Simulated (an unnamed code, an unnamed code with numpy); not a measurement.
# Zn2SeS: band edges against volume, part 4 of 4

How does the volume move the gap of Zn2SeS? The cell was relaxed beforehand at this level; its volume lies 3.5 % under that of the starting entry.

unnamed code; DFT PBEsol+D4, scalar-relativistic, plane waves, PAW.

So far, gap on the ground-state mesh (eV): step 2 (tight relaxation) 1.49; step 11 (curvature at the band edges, V/V0 0.97) 1.61; step 14 (curvature at the band edges, V/V0 0.94) 1.72; step 16 (bands over the whole zone, band mesh 18×18×18, V/V0 0.9) 1.89; step 17 (effective masses, V/V0 0.9) 1.89.

**18. Another volume, V/V0 0.85**

The next volume of the series.

The cell differs from the one that the last finished run ended in (a 6.465 → 6.341 Å, b 6.465 → 6.341 Å, c 6.465 → 6.341 Å).

input.yaml

```yaml
crystal:
  lattice:
    - [1.8281867995, 1.0555041408, 5.9791138037]
    - [-1.8281867995, 1.0555041408, 5.9791138037]
    - [0.0, -2.1110082816, 5.9791138037]
  atoms:
    - { symbol: Zn, position: [0.0040085379, 0.0040085379, 0.0040085379] }
    - { symbol: Zn, position: [0.4961714892, 0.4961714892, 0.4961714892] }
    - { symbol: Se, position: [0.624252156, 0.624252156, 0.624252156] }
    - { symbol: S, position: [0.1255668169, 0.1255668169, 0.1255668169] }
kpoints:
  mp_grid: { grid: [9, 9, 9] }
hamiltonian:
  xc: pbesol
  dispersion: d4
scf:
  occupations: { method: gaussian, width: 0.02 }
output:
  forces: true
  stress: true
  eigenvalues: true
  write_density: true
  write_potential: true
  elf: true
  volumetric_format: npy
relax:
  adjacent_minimum: "off"
  f_tol: 0.001
  max_steps: 60
  cell: { stress_tol: 0.02, fix: [volume] }
```

Started as:

```
$ dft run input.yaml --threads 4 --pin off --max-ram 8192MiB --backend cpu --events-out ev --progress --plain --runs-dir out
```

Numbers of over 12 decimals in the logs are rounded to 6 here.

The program printed:

```text
[...]
Crystal: 4 atoms, lattice volume = 69.226 Å³
Basis set: ecut = 420 eV, 1297 PW (Γ), FFT grids on a1−a2, a2, −a2+a3, exchange–correlation on 50×90×50 points (8 copies of the dense FFT grid, shifted against one another)
Bands: 28, of which v1, the nominal top of the filled ones, is band 23 counted from 1 (22 counted from 0)
Symmetry: 6 space group operations
[...]
cell:  # Å, volume = 69.2259 Å³
    - [1.827639, 1.055188, 5.982702]
    - [-1.827639, 1.055188, 5.982702]
    - [2.299422140758438e-19, -2.110375, 5.982702]
  atoms:
    - { symbol: Zn, position: [0.00472232, 0.00472232, 0.00472232] }
    - { symbol: Zn, position: [0.495424, 0.495424, 0.495424] }
    - { symbol: Se, position: [0.623479, 0.623479, 0.623479] }
    - { symbol: S, position: [0.126374, 0.126374, 0.126374] }
[key lines of the parts left out:]
SCF converged after 6 iterations
Free energy (F): -12874.013314 eV
Fermi energy:    10.522610 eV
P = ⅓ Tr σ = 17.4428 GPa (174.428 kbar)
```

The job ended after 24 s (4 threads of Arm Neoverse V2, shared host; peak memory 0.48 GiB).

The relaxation ends with a largest force component of 2.5e-4 eV/Å.

**19. Bands over the whole zone, band mesh 18×18×18, V/V0 0.85**

input.yaml

```yaml
crystal:
  lattice:
    - [1.8276385319, 1.0551875984, 5.9827016533]
    - [-1.8276385319, 1.0551875984, 5.9827016533]
    - [0.0, -2.1103751967, 5.9827016533]
  atoms:
    - { symbol: Zn, position: [0.0047223205, 0.0047223205, 0.0047223205] }
    - { symbol: Zn, position: [0.49542366, 0.49542366, 0.49542366] }
    - { symbol: Se, position: [0.6234792253, 0.6234792253, 0.6234792253] }
    - { symbol: S, position: [0.1263737942, 0.1263737942, 0.1263737942] }
kpoints:
  mp_grid: { grid: [9, 9, 9] }
  band_path:
    path:
      - [[0.0, 0.0, 0.0], [-0.5, -0.5, -0.5], [-0.5, -0.18740498, -0.81259502]]
      - [[-0.18740498, 0.18740498, -0.5], [0.0, 0.0, -0.5], [0.0, 0.0, 0.0], [0.0, 0.34370249, -0.34370249]]
      - [[-0.34370249, 0.0, -0.65629751], [-0.5, 0.0, -0.5], [0.0, 0.0, 0.0]]
    npoints: 8
hamiltonian:
  xc: pbesol
  dispersion: d4
scf:
  occupations: { method: gaussian, width: 0.01 }
  n_extra_bands: 10
output:
  eigenvalues: true
  boltztrap: { nscf_kmesh: [18, 18, 18] }
checkpoint:
  read: start.run
  write: ck
  compress: false
  write_wavefunctions: false
  write_every: 100000
```

The program printed:

```text
[...]
Warning: checkpoint.read: basis.fft_grid_basis: the saved state records [[1, -1, 0], [0, 1, 0], [0, -1, 1]]; without it this run's FFT boxes would lie on [[1, 0, -1], [0, 1, -1], [0, 0, 1]]; this run lays them on the saved basis, on which the saved density and orbitals are stored
[...]
Crystal: 4 atoms, lattice volume = 69.226 Å³
Basis set: ecut = 420 eV, 1297 PW (Γ), FFT grids on a1−a2, a2, −a2+a3
[...]
--- Band table (eV; the first three rows and the last of 85) ---
  k-point 0: bands = [... 19 lower, 7.8967, 9.2099, 9.4723, 9.4723, 11.5728, 12.5782, 14.9778, 14.9778, ... 6 higher]
  k-point 1: bands = [... 19 lower, 7.7136, 8.4605, 9.0145, 9.1724, 12.3253, 13.3261, 14.7065, 15.1758, ... 6 higher]
  k-point 2: bands = [... 19 lower, 6.8519, 7.2977, 8.4324, 8.5308, 13.1194, 13.7686, 14.4119, 15.5322, ... 6 higher]
  k-point 84: bands = [... 19 lower, 7.4028, 7.8406, 8.4319, 8.9734, 13.0148, 13.9368, 14.7816, 15.5949, ... 6 higher]
[key lines of the parts left out:]
SCF converged after 3 iterations
Free energy (F): -12874.013383 eV
Fermi energy:    10.522567 eV
```

Wall time 26 s (4 threads); peak memory 0.82 GiB; 1.7 min of CPU time.

**20. Effective masses, V/V0 0.85**

input.yaml, the sections that differ from step 19:

```yaml
kpoints:
  mp_grid: { grid: [9, 9, 9] }
output:
  eigenvalues: true
  eigenstates:
    kpoints:
      - [0.0, 0.0, 0.0]
      - [0.002327022, -0.002327022, 0.0]
      - [0.001343507, 0.001343507, -0.002687013]
      - [0.007617412, 0.007617412, 0.007617412]
      - [0.002595455, -0.00069545, -0.001900005]
      - [0.00069545, -0.002595455, 0.001900005]
      - [0.007031777, 0.003740871, 0.005386324]
      - [-0.003740871, -0.007031777, -0.005386324]
      [... 151 more points cut here ...]
# crystal, hamiltonian, scf, checkpoint: as in step 19
```

The program printed:

```text
[...]
Crystal: 4 atoms, lattice volume = 69.226 Å³
Basis set: ecut = 420 eV, 1297 PW (Γ), FFT grids on a1−a2, a2, −a2+a3
Bands: 33, of which v1, the nominal top of the filled ones, is band 23 counted from 1 (22 counted from 0)
Symmetry: 6 space group operations
[...]
k-points: 85 of 729 (time reversal used)
[...]
--- Band table (eV; the first three rows and the last of 85) ---
  k-point 0: bands = [... 19 lower, 7.8967, 9.2099, 9.4723, 9.4723, 11.5728, 12.5782, 14.9778, 14.9778, ... 6 higher]
  k-point 1: bands = [... 19 lower, 7.7136, 8.4605, 9.0145, 9.1724, 12.3253, 13.3261, 14.7065, 15.1758, ... 6 higher]
  k-point 2: bands = [... 19 lower, 6.8519, 7.2977, 8.4324, 8.5308, 13.1194, 13.7686, 14.4119, 15.5322, ... 6 higher]
  k-point 84: bands = [... 19 lower, 7.4028, 7.8406, 8.4319, 8.9734, 13.0148, 13.9368, 14.7816, 15.5949, ... 6 higher]
[key lines of the parts left out:]
SCF converged after 3 iterations
Free energy (F): -12874.013383 eV
Fermi energy:    10.522567 eV
```

The job ended after 10 s (4 threads; peak memory 0.47 GiB).

At V/V0 = 0.85 the gap is 2.10 eV, from Γ to Γ, against 1.89 eV (Γ to Γ) at 0.9.

**21. The series**

This step: DFT PBEsol+D4, scalar-relativistic, plane waves, PAW (unnamed code with numpy post-processing).

Series, by row:

| V/V0 | pressure (GPa) | gap (eV) | VBM | CBM | electron conductivity mass (m_e) | hole conductivity mass (m_e) |
| --- | --- | --- | --- | --- | --- | --- |
| 1.06 | -3.82 | 1.278 | Γ | Γ | 0.121 | 0.741 |
| 1.03 | -2.07 | 1.383 | Γ | Γ | 0.127 | 0.716 |
| 0.97 | 2.43 | 1.606 | Γ | Γ | 0.142 | 0.664 |
| 0.94 | 5.31 | 1.724 | Γ | Γ | 0.15 | 0.567 |
| 0.9 | 9.95 | 1.888 | Γ | Γ | 0.161 | 0.54 |
| 0.85 | 17.44 | 2.1 | Γ | Γ | 0.178 | 0.504 |

Gap against pressure:

| pressure (GPa) | gap (eV) |
| --- | --- |
| -3.82 | 1.28 |
| -2.07 | 1.38 |
| 2.43 | 1.61 |
| 5.31 | 1.72 |
| 9.95 | 1.89 |
| 17.44 | 2.10 |

**22. Summary of results**

```
V/V0, first and last                             : 1.06 and 0.85
pressure (GPa), first and last                   : -3.82 and 17.44
gap (eV), first and last                         : 1.278 and 2.100
electron conductivity mass (m_e), first and last : 0.121 and 0.178
hole conductivity mass (m_e), first and last     : 0.741 and 0.504
```

What this shows: A parabola through the 4 points from -3.8 to 5.3 GPa with the conduction minimum at Γ gives a gap of 1.49 eV and a slope of 51 meV/GPa at zero pressure. The gap opens with pressure over the whole range. A real crystal may change phase within this range. Semilocal functionals usually give gaps that are too small, and light masses that are too light along with them. Spin–orbit coupling is left out, which can shift and split bands of the heavier elements.

[Launcher and loader lines and one remark on files are left out of these logs.]

[Logs are printed without paths, hosts, clocks, repeated set-up lines and the standing remarks that a program may print on its own settings, such as how far it seeks lower states.]

[Hosts, paths, dates, database ids (printed as entryN), source tags and the programs' standing remarks are cut or masked in the printed files.]
